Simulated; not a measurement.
## V_F (site 1) in SnF4 (I4/mmm), charge −1

Aim: the structure, spin and electronic states of V_F (site 1) in SnF4 (I4/mmm) with charge −1. The model is a cell of 90 host atoms with 1 F taken out.

Program: an electronic-structure code. Level of theory: plane-wave PAW DFT, r2SCAN and r2SCANh; relaxation and single points of a defect supercell at fixed charge in a uniform background. Results are calculated unless marked as measured.

**1. The structure**

The cell holds 89 atoms: 18 Sn and 71 F. Cell: a = 12.232 Å, b = 12.232 Å, c = 9.761 Å, α = 114.7°, β = 114.7°, γ = 90.0°. It derives from SnF4 (space group I4/mmm). Nearest the centre at fractional (0.587, 0.587, 0.760): Sn80 at 1.89 Å, F82 at 2.78 Å, F83 at 2.78 Å, F53 at 2.78 Å, F72 at 2.78 Å, F49 at 2.89 Å, F59 at 2.89 Å, F79 at 2.89 Å. The cell carries charge −1.

As a file:

```xyz
89
Lattice="12.2324 0.0000 0.0000 0.0000 12.2324 0.0000 -4.0775 -4.0775 7.8757" Properties=species:S:1:pos:R:3 pbc="T T T"
Sn    0.0000    0.0000    0.0000
F     2.0387    2.0387    2.0509
F     0.0000    2.0388    0.0000
F     2.0388    0.0000    0.0000
F     0.0000    0.0000    1.8870
Sn   -2.0387   -2.0387    3.9379
F     0.0000    0.0000    5.9888
F    -2.0387    0.0000    3.9379
F     0.0000   -2.0387    3.9379
F    -2.0388   -2.0388    5.8248
Sn    0.0000    4.0774    0.0000
F     2.0387    6.1161    2.0509
F     0.0000    6.1162    0.0000
F     2.0388    4.0774    0.0000
F     0.0000    4.0775    1.8870
Sn   -2.0387    2.0387    3.9379
F     0.0000    4.0774    5.9888
F    -2.0387    4.0775    3.9379
F     0.0000    2.0387    3.9379
F    -2.0388    2.0388    5.8248
Sn    0.0000    8.1550    0.0000
F     2.0387   10.1937    2.0509
F     0.0000   10.1936    0.0000
F     2.0388    8.1550    0.0000
F     0.0000    8.1549    1.8870
Sn   -2.0387    6.1162    3.9379
F     0.0000    8.1550    5.9888
F    -2.0387    8.1549    3.9379
F     0.0000    6.1162    3.9379
F    -2.0388    6.1162    5.8248
Sn    4.0774    0.0000    0.0000
F     6.1161    2.0387    2.0509
F     4.0774    2.0388    0.0000
F     6.1162    0.0000    0.0000
F     4.0775    0.0000    1.8870
Sn    2.0387   -2.0387    3.9379
F     4.0774    0.0000    5.9888
F     2.0387    0.0000    3.9379
F     4.0775   -2.0387    3.9379
F     2.0388   -2.0388    5.8248
Sn    4.0774    4.0774    0.0000
F     6.1161    6.1161    2.0509
F     4.0774    6.1162    0.0000
F     6.1162    4.0774    0.0000
F     4.0775    4.0775    1.8870
Sn    2.0387    2.0387    3.9379
F     2.0387    4.0775    3.9379
F     4.0775    2.0387    3.9379
F     2.0388    2.0388    5.8248
Sn    4.0774    8.1550    0.0000
F     6.1161   10.1937    2.0509
F     4.0774   10.1936    0.0000
F     6.1162    8.1550    0.0000
F     4.0775    8.1549    1.8870
Sn    2.0387    6.1162    3.9379
F     4.0774    8.1550    5.9888
F     2.0387    8.1549    3.9379
F     4.0775    6.1162    3.9379
F     2.0388    6.1162    5.8248
Sn    8.1550    0.0000    0.0000
F    10.1937    2.0387    2.0509
F     8.1550    2.0388    0.0000
F    10.1936    0.0000    0.0000
F     8.1549    0.0000    1.8870
Sn    6.1162   -2.0387    3.9379
F     8.1550    0.0000    5.9888
F     6.1162    0.0000    3.9379
F     8.1549   -2.0387    3.9379
F     6.1162   -2.0388    5.8248
Sn    8.1550    4.0774    0.0000
F    10.1937    6.1161    2.0509
F     8.1550    6.1162    0.0000
F    10.1936    4.0774    0.0000
F     8.1549    4.0775    1.8870
Sn    6.1162    2.0387    3.9379
F     8.1550    4.0774    5.9888
F     6.1162    4.0775    3.9379
F     8.1549    2.0387    3.9379
F     6.1162    2.0388    5.8248
Sn    8.1550    8.1550    0.0000
F    10.1937   10.1937    2.0509
F     8.1550   10.1936    0.0000
F    10.1936    8.1550    0.0000
F     8.1549    8.1549    1.8870
Sn    6.1162    6.1162    3.9379
F     8.1550    8.1550    5.9888
F     6.1162    8.1549    3.9379
F     8.1549    6.1162    3.9379
F     6.1162    6.1162    5.8248
```

Screening for the image-charge correction: ε∞ = 2.51, ε0 = (10.99, 10.99, 4.03), computed on the host (DFPT, PBEsol).

The cell's shortest repeat is 9.8 Å.

**2. Relaxing the atoms, r2SCAN**

Random displacements of about 0.08 Å break the site symmetry at the start, so that the relaxation can reach a distorted minimum if there is one. Forces are taken at the zone centre alone. The cell holds 1 electron more than the neutral one, with a uniform background that keeps it neutral on the whole.

qm1.relax/input.yaml

```yaml
crystal:
  lattice:
    - [4.0774553, 0.0, 0.0]
    - [0.0, 4.0774553, 0.0]
    - [-2.03872765, -2.03872765, 3.93787305]
  atoms:
    - { symbol: Sn, position: [0.0, 0.0, 0.0] }
    - { symbol: F, position: [0.760413, 0.760413, 0.520825] }
    - { symbol: F, position: [0.0, 0.5, 0.0] }
    - { symbol: F, position: [0.5, 0.0, 0.0] }
    - { symbol: F, position: [0.239587, 0.239587, 0.479175] }
  supercell: [3, 3, 2]
  defects: [{ vacancy: 46 }]
total_charge: -1
basis:
  ecutwfc: 500
  xc_grid: 2
hamiltonian:
  xc: r2scan
kpoints:
  mp_grid: { grid: [1, 1, 1] }
scf:
  occupations: { method: fixed }
  max_iter: 80
output:
  forces: true
  charged_corrections:
    epsilon: 2.51
    static_epsilon: [10.99, 10.99, 4.03]
    defect_position: [0.585203, 0.585203, 0.755609]
relax:
  f_tol: 0.02
  max_steps: 60
  random_displacement: { amplitude: 0.08, seed: 7774 }
checkpoint:
  write: "../qm1.relax.run"
  compress: false
  write_wavefunctions: true
  write_every: 100000
```

Started as:

```bash
$ dft run input.yaml --threads 32 --pin off --max-ram 131891MiB --backend cuda --events-out ev --progress --plain --runs-dir out
```

Numbers of over 12 decimals in the logs are rounded to 6 here.

Log:

```text
[... repeated set-up lines and file paths are left out, and long positions are rounded to six places ...]
Engine: dft, aarch64-unknown-linux-gnu
Pseudopotentials: kind: paw
Pseudopotential: Sn, paw, valence charge 14, recommended cutoff 500 eV (meta_gga), Sn.paw
Pseudopotential: F, paw, valence charge 7, recommended cutoff 500 eV (meta_gga), F.paw
Functional definition: r2SCAN
  parameter k0 = 0.174
  parameter k1 = 0.065
  parameter a1 = 4.9479
  exchange = r2scan_x(k0 = k0, k1 = k1, a1 = a1)
  correlation = r2scan_c
device memory: the entry about to start is reckoned to put 4.5 GiB on a device that reports 182.5 GiB free
GPU FFT provider: cuFFT
GPU libraries: cuBLAS 13.8.1, cuFFT 12.4.0, cuSOLVER 12.3.2
GPU matrix products: emulated (plane waves: as basis.precision tells), large ones in fixed point in workspaces of 1.00 GiB
Crystal: 89 atoms, lattice volume = 1178.454 Å³
Basis set: ecut = 500 eV, 29911 PW (Γ), exchange–correlation on 180×180×144 points (8 copies of the dense FFT grid, shifted against one another)
Bands: 464, of which v1, the nominal top of the filled ones, is band 375 counted from 1 (374 counted from 0)
Symmetry: 1 space group operations
k-points: 1
Non-local potential: Sn, projectors of the file, l = 0: 2, l = 1: 2, l = 2: 2, l = 3: 2
Non-local potential: F, projectors of the file, l = 0: 2, l = 1: 2, l = 2: 1
PAW form: soft (Blöchl's): semilocal exchange-correlation on the pseudo side does not see the compensation charge
PAW frozen core: Sn, regenerated for the run's functional (the file was generated under x = pbe(κ = 0.804, μ = 0.219515), c = pbe(β = 0.066725))
PAW frozen core: F, regenerated for the run's functional (the file was generated under x = pbe(κ = 0.804, μ = 0.219515), c = pbe(β = 0.066725))
PAW one-centre angular grid: Sn, 590 points (default); XC on 249 of its mesh's 2787 points in the sphere
PAW one-centre angular grid: F, 302 points (default); XC on 160 Gauss nodes
Initial density: superposition of atomic densities (neutral atoms scaled as one to the charged cell's electrons: chi_scale 0, normalization atom), corrected by the library's trained network
Initial wavefunctions: pseudopotential atomic-orbital guess
GPU buffer pool allocated for 583200 grid points (all kernels)
GPU transforms: local potential and band sums: pruned to the plane-wave sphere, on 90×90×72
Functional: x = r2scan, c = r2scan; τ floored in thin density (d = 2e-4 eV/Å³)
SCF iter   1: F=—  HF=-166204.377610 eV  |Δ(HF+E_count)|=         —  Δρ=1.24e-2  dr2=4.42e0  dr2_τ=2.67e0  Hψ=1754
preconditioner: auto → Resta (q_TF=auto, 2.530 Å⁻¹)  ε∞=2.9  [insulator: Δε(μ)=1.359 eV  Ē_g=21.696 eV  n_scr=312 (ndim 8)  ℏωp=29.6 eV  f_vac=0.112  ε∞_Penn≈2.9]
SCF iter   2: F=—  HF=-166204.743780 eV  |Δ(HF+E_count)|=   3.66e-1  Δρ=6.39e-3  dr2=3.86e-1  dr2_τ=4.28e-2  Hψ=807
SCF iter   3: F=—  HF=-166204.705529 eV  |Δ(HF+E_count)|=   3.83e-2  Δρ=3.37e-3  dr2=1.68e-1  dr2_τ=7.95e-3  Hψ=869
SCF iter   4: F=—  HF=-166204.691390 eV  |Δ(HF+E_count)|=   1.41e-2  Δρ=1.93e-3  dr2=4.40e-2  dr2_τ=2.19e-3  Hψ=576
SCF iter   5: F=—  HF=-166204.685369 eV  |Δ(HF+E_count)|=   6.02e-3  Δρ=6.38e-4  dr2=9.66e-3  dr2_τ=1.78e-4  Hψ=708
SCF iter   6: F=—  HF=-166204.683914 eV  |Δ(HF+E_count)|=   1.46e-3  Δρ=1.62e-4  dr2=8.70e-4  dr2_τ=1.84e-5  Hψ=701
SCF iter   7: F=—  HF=-166204.683876 eV  |Δ(HF+E_count)|=   3.83e-5  Δρ=7.48e-5  dr2=1.47e-4  dr2_τ=3.00e-6  Hψ=573
SCF iter   8: F=—  HF=-166204.683880 eV  |Δ(HF+E_count)|=   4.18e-6  Δρ=2.99e-5  dr2=1.90e-5  dr2_τ=6.31e-7  Hψ=715
SCF iter   9: F=-166204.683880 eV  HF=-166204.683880 eV  |Δ(HF+E_count)|=   2.56e-9  Δρ=7.15e-6  dr2=5.97e-7  dr2_τ=4.02e-8  Hψ=1410
SCF 1 converged in 9 iterations: F = -166204.683880 eV  dr2 = 5.97e-7
  greatest PAW one-centre occupation: 0.997 electrons in one spin orbital (limit 2), on the Sn atom at site 79 (counted from 0), in its partial waves of l = 2
relax step   1: F+E_penalty+E_count = -166204.68387998 eV  Δ(F+E_penalty+E_count) = +0.000e0 eV  max|allowed force component| = 5.635e0 eV/Å  Δτ_max = 0.0000 Å  (9 SCF iters, dr2 threshold 1.00e-5 eV, accepted)
[... the SCF cycles and remarks between the steps are left out from here to the last step ...]
relax step   2: F+E_penalty+E_count = -166208.07115979 eV  Δ(F+E_penalty+E_count) = -3.387e0 eV  max|allowed force component| = 1.736e0 eV/Å  Δτ_max = 0.1603 Å  (7 SCF iters, dr2 threshold 1.00e-4 eV, accepted)
relax step   3: F+E_penalty+E_count = -166208.98968521 eV  Δ(F+E_penalty+E_count) = -9.185e-1 eV  max|allowed force component| = 7.777e-1 eV/Å  Δτ_max = 0.2000 Å  (7 SCF iters, dr2 threshold 1.00e-4 eV, accepted)
relax step   4: F+E_penalty+E_count = -166209.10362918 eV  Δ(F+E_penalty+E_count) = -1.139e-1 eV  max|allowed force component| = 3.648e-1 eV/Å  Δτ_max = 0.2000 Å  (6 SCF iters, dr2 threshold 5.74e-5 eV, accepted)
relax step   5: F+E_penalty+E_count = -166209.13346851 eV  Δ(F+E_penalty+E_count) = -2.984e-2 eV  max|allowed force component| = 7.126e-2 eV/Å  Δτ_max = 0.0641 Å  (6 SCF iters, dr2 threshold 2.67e-5 eV, accepted)
relax step   6: F+E_penalty+E_count = -166209.13693493 eV  Δ(F+E_penalty+E_count) = -3.466e-3 eV  max|allowed force component| = 3.219e-2 eV/Å  Δτ_max = 0.0104 Å  (7 SCF iters, accepted)
SCF iter   1: F=—  HF=-166209.122262 eV  |Δ(HF+E_count)|=         —  Δρ=9.29e-4  dr2=2.90e-3  dr2_τ=4.95e-2  Hψ=1024
SCF iter   2: F=—  HF=-166209.131544 eV  |Δ(HF+E_count)|=   9.28e-3  Δρ=3.96e-4  dr2=4.03e-4  dr2_τ=8.95e-5  Hψ=877
SCF iter   3: F=—  HF=-166209.131681 eV  |Δ(HF+E_count)|=   1.37e-4  Δρ=1.04e-4  dr2=3.23e-5  dr2_τ=9.89e-6  Hψ=753
SCF iter   4: F=—  HF=-166209.137680 eV  |Δ(HF+E_count)|=   6.00e-3  Δρ=3.20e-5  dr2=6.84e-6  dr2_τ=8.92e-7  Hψ=757
SCF iter   5: F=—  HF=-166209.137681 eV  |Δ(HF+E_count)|=   6.69e-7  Δρ=7.98e-6  dr2=6.68e-7  dr2_τ=6.06e-8  Hψ=725
SCF iter   6: F=-166209.137681 eV  HF=-166209.137681 eV  |Δ(HF+E_count)|=   9.98e-8  Δρ=2.05e-6  dr2=3.41e-8  dr2_τ=4.53e-9  Hψ=1628
SCF 7 converged in 6 iterations: F = -166209.137681 eV  dr2 = 3.41e-8
relax step   7: F+E_penalty+E_count = -166209.13768061 eV  Δ(F+E_penalty+E_count) = -7.457e-4 eV  max|allowed force component| = 1.645e-2 eV/Å  Δτ_max = 0.0065 Å  (6 SCF iters, accepted)
NSCF: frozen V_eff on 1 k-points
the band table was solved once a step of the walk had ended and its energy, with any forces and stress, was formed, with the checks that follow a solve (2312 applications of the Hamiltonian). They found nothing against the state; [...]
iter 1 solved again at ethr=4.34e-12 eV; its pass at ethr=3.10e-3 eV (dr2=3.26e-8 eV) is discarded
SCF iter   1: F=—  HF=-166209.137681 eV  |Δ(HF+E_count)|=         —  Δρ=2.05e-6  dr2=3.40e-8  dr2_τ=4.53e-9  Hψ=1664
SCF iter   2: F=-166209.137681 eV  HF=-166209.137681 eV  |Δ(HF+E_count)|=   9.49e-9  Δρ=9.04e-7  dr2=8.42e-9  dr2_τ=9.46e-10  Hψ=1057
SCF 8 converged in 2 iterations: F = -166209.137681 eV  dr2 = 8.42e-9
NSCF: frozen V_eff on 1 k-points
the band table was solved once a step of the walk had ended and its energy, with any forces and stress, was formed, with the checks that follow a solve (1743 applications of the Hamiltonian). They found nothing against the state; [...]
SCF converged after 2 iterations
Free energy (F): -166209.137681 eV
Harris-Foulkes:  -166209.137681 eV  (|F-HF|=7.60e-9)
Internal energy: -166209.137681 eV  (E = F + TS)
E sigma→0 (E₀):  -166209.137681 eV
Fermi energy:    4.829794 eV
--- Per-component energies (eV) ---
  E_band       = -6073.825743
  E_kinetic    = 18157.215512
  E_local      = -62017.416173  (includes V_loc(G=0)·N_el)
  E_nonlocal   = 4649.894010
  E_hartree    = 27150.304275
  E_xc         = -12275.967640
  E_vxc        = -10009.516727  (∫ρ·V_xc dr)
  E_paw        = -89543.270614  (= ΣΔE_a)
  E_vpaw       = -11871.164290  (= ΣTr[D̂ρ^β])
  E_aug_tail   = 0.072605  (compensation charges beyond the density's cutoff)
  E_vtau       = 716.480331  (kinetic-family band-sum trace: ∫τ·v_τ [+ j·A + Jᵃ·Aᵃ] dr)
  E_ewald      = -52340.976615
  E_core_change = 11.006959  (= ΣΔE_core)
  E_smearing   = -0.000000  (= −TS)
  E_closure    = 0.000000  (closes the sum)
  E_deformation_potential = -12.173079  (in the stress; not in F)
  Σ components = -166209.137681   (vs F -166209.137681, Δ=0.00e0)
--- Forces (eV/Å), atoms counted from 1 ---
  atom   1  Sn    -0.00065014     0.00113518    -0.00354602
  atom   2  F      0.00086492     0.00107382     0.00017513
  [... 4 atoms left out ...]
  [... 83 more lines of this table ...]
  max |Σ_I F_I| component: 1.60e-2 eV/Å
--- Charged-cell corrections in eV (Makov–Payne, q = -1.000 e, ε = [10.990, 10.990, 4.030]) ---
  F (periodic)     = -166209.137681  (uncorrected; the corrections below are reported, never added to it)
  E_corr1          = +0.246911  (monopole, q²α_M/2ε̄L, of the cell on which ε is isotropic)
  F Makov-Payne    = -166208.890770  (F + E_corr1; no measured alignment; for a localised charge, not one spread in a band: unchecked)
  no potential alignment in this run, which stands beside a crystal: run the host's input off dft write-host-input, and read the two finished runs by dft place-levels (neither reads a slab, a wire or a sheet, whose cell leaves a vacuum)
--- Band table (eV) ---
  k-point 0: bands = ["-21.4993", "-21.4810", "-21.4697", "-21.4562", "-21.4236", "-21.4097", "-21.3309", "-21.3115", "-21.3099", [... rest cut ...]
--- Relaxed structure (7 steps of the walk, 7 accepted, 0 SCFs on fresh bases) ---
  F+E_penalty+E_count = -166209.13768061 eV   max|allowed force component| = 1.645e-2 eV/Å
  atoms:
    - { symbol: Sn, position: [0.000252, -0.000186, -0.000887] }
    - { symbol: F, position: [0.254728, 0.254392, 0.262759] }
    [... 4 atoms left out ...]
  [... 83 more lines of this table ...]
```

It took 5.7 s on 1 × NVIDIA GB200 with 32 threads of Arm Neoverse V2, shared host; peak memory 1.8 GiB.

The steps of the relaxation:

```csv
step,energy less that of the first step (eV),largest force component (eV/Å)
1,0.0000,5.6346
2,-3.3873,1.7359
3,-4.3058,0.7777
4,-4.4197,0.3648
5,-4.4496,0.0713
6,-4.4531,0.0322
7,-4.4538,0.0165
```

The atoms that moved most (Å, from the sites as typed, ahead of the random displacement, the mean shift of all atoms taken out):

```csv
atom,dx,dy,dz,length
Sn80,0.000,-0.001,-0.346,0.346
F84,-0.001,-0.002,-0.257,0.257
F72,0.006,-0.137,0.098,0.169
F53,-0.136,0.006,0.096,0.167
F83,0.137,0.005,0.088,0.163
F82,0.006,0.136,0.087,0.162
F74,-0.012,-0.138,0.051,0.148
F54,-0.137,-0.012,0.051,0.146
```

The largest force component ends at 0.0165 eV/Å, within the tolerance of 0.02 eV/Å. The energy fell by 4.45 eV, counted from the randomly displaced start.

The atoms nearest to the centre after the run:

| atom | distance (Å) |
| --- | --- |
| Sn80 | 1.542 |
| F59 | 2.833 |
| F49 | 2.833 |
| F47 | 2.834 |
| F48 | 2.837 |
| F79 | 2.839 |
| F58 | 2.845 |
| F77 | 2.847 |
| F89 | 2.880 |

**3. Single point on the relaxed structure**

This run also reports how far each state near the gap is spread.

qm1.semi/input.yaml

```yaml
crystal:
  checkpoint: "../qm1.relax.run"
  host: checkpoint
total_charge: -1
basis:
  ecutwfc: 500
  xc_grid: 2
hamiltonian:
  xc: r2scan
kpoints:
  mp_grid: { grid: [1, 1, 1] }
scf:
  occupations: { method: fixed }
  max_iter: 80
output:
  forces: true
  charged_corrections:
    epsilon: 2.51
    static_epsilon: [10.99, 10.99, 4.03]
    defect_position: [0.585203, 0.585203, 0.755609]
  eigenvalues: true
  eigenstates: { localisation: true }
checkpoint:
  read: "../qm1.relax.run"
  write: "../qm1.semi.run"
  compress: false
  write_wavefunctions: false
  write_every: 100000
```

Log:

```text
[...]
crystal.checkpoint: the structure is that of <dir>, a `relax` run, at its step 7: its result, under r2scan at a charge of -1 e; 89 atoms read, 0 with a starting moment; crystal.structure_sha256 for this input is
[...]
GPU FFT provider: cuFFT
GPU libraries: cuBLAS 13.8.1, cuFFT 12.4.0, cuSOLVER 12.3.2
[...]
Crystal: 89 atoms, lattice volume = 1178.454 Å³
Basis set: ecut = 500 eV, 29911 PW (Γ), exchange–correlation on 180×180×144 points (8 copies of the dense FFT grid, shifted against one another)
Bands: 464, of which v1, the nominal top of the filled ones, is band 375 counted from 1 (374 counted from 0)
Symmetry: 1 space group operations
[...]
k-points: 1
[...]
Stability of the state it starts from, as read at its close in the unpolarized treatment: not read negative (Ritz values of 1 − χ₀K, real part plus size of imaginary part, from 0.99 to 1.6, by its mixing steps under no symmetry)
[...]
GPU buffer pool allocated for 583200 grid points (all kernels)
[...]
SCF iter   1: F=—  HF=-166209.137681 eV  |Δ(HF+E_count)|=         —  Δρ=9.04e-7  dr2=8.40e-9  dr2_τ=9.42e-10  Hψ=1139
[...]
SCF iter   2: F=-166209.137681 eV  HF=-166209.137681 eV  |Δ(HF+E_count)|=   5.38e-9  Δρ=5.71e-7  dr2=3.63e-9  dr2_τ=2.80e-10  Hψ=843
SCF 1 converged in 2 iterations: F = -166209.137681 eV  dr2 = 3.63e-9
[...]
SCF converged after 2 iterations
Free energy (F): -166209.137681 eV
[...]
Internal energy: -166209.137681 eV  (E = F + TS)
E sigma→0 (E₀):  -166209.137681 eV
Fermi energy:    4.829792 eV
[...]
--- Forces (eV/Å), atoms counted from 1 ---
  atom   1  Sn    -0.00064634     0.00114776    -0.00354925
  atom   2  F      0.00086500     0.00107280     0.00017223
  [... 4 atoms left out ...]
  [... 83 more lines of this table ...]
  max |Σ_I F_I| component: 1.61e-2 eV/Å
--- Charged-cell corrections in eV (Makov–Payne, q = -1.000 e, ε = 2.510 of the electrons, [10.990, 10.990, 4.030] with the ions) ---
[...]
E_corr1          = +0.772191  (monopole, q²α_M/2εL)
  F Makov-Payne    = n/a  (the rows are of the electrons' constant alone; dft place-levels tells what screens the charge)
[...]
--- Band table (eV) ---
[...]
```

It took 1.9 s on 1 × NVIDIA GB200 with 32 threads; peak memory 1.6 GiB.

States next to the filling edge at the first k-point, on the run's own zero (eigenstates.tsv). The participation number counts the atoms that a state is spread over, of 89; bands count from 0.

```csv
spin,band,energy (eV),occupation,participation,largest share on,share
both,369,1.888,2.00,21.5,F37,0.08
both,370,1.903,2.00,4.7,F84,0.44
both,371,1.938,2.00,20.0,F56,0.08
both,372,3.105,2.00,1.3,F84,0.89
both,373,3.106,2.00,1.3,F84,0.89
both,374,4.830,2.00,3.6,Sn80,0.51
both,375,6.318,0.00,61.3,Sn80,0.05
both,376,7.416,0.00,47.0,Sn31,0.05
both,377,7.827,0.00,27.4,Sn75,0.08
both,378,7.836,0.00,27.8,Sn46,0.13
both,379,7.881,0.00,26.9,Sn65,0.10
```

Under r2SCAN at the zone centre alone, the highest filled state is spread over 4 of 89 atoms, and the lowest empty one, 1.49 eV above it, is spread over 61 of 89 atoms.

(Continued in part 2 of 2.)

[Logs are printed without paths, hosts, clocks, repeated set-up lines and the standing remarks that a program may print on its own settings, such as how far it seeks lower states.]

[Hosts, paths, dates, database ids (printed as entryN), source tags and the programs' standing remarks are cut or masked in the printed files.]

[A defect's name tells the site on which it was built; relaxed atoms can leave that site.]

[For some hosts the program warned that the k-mesh of the response run may be too coarse for force constants and the static dielectric constant; such warnings are not shown here.]
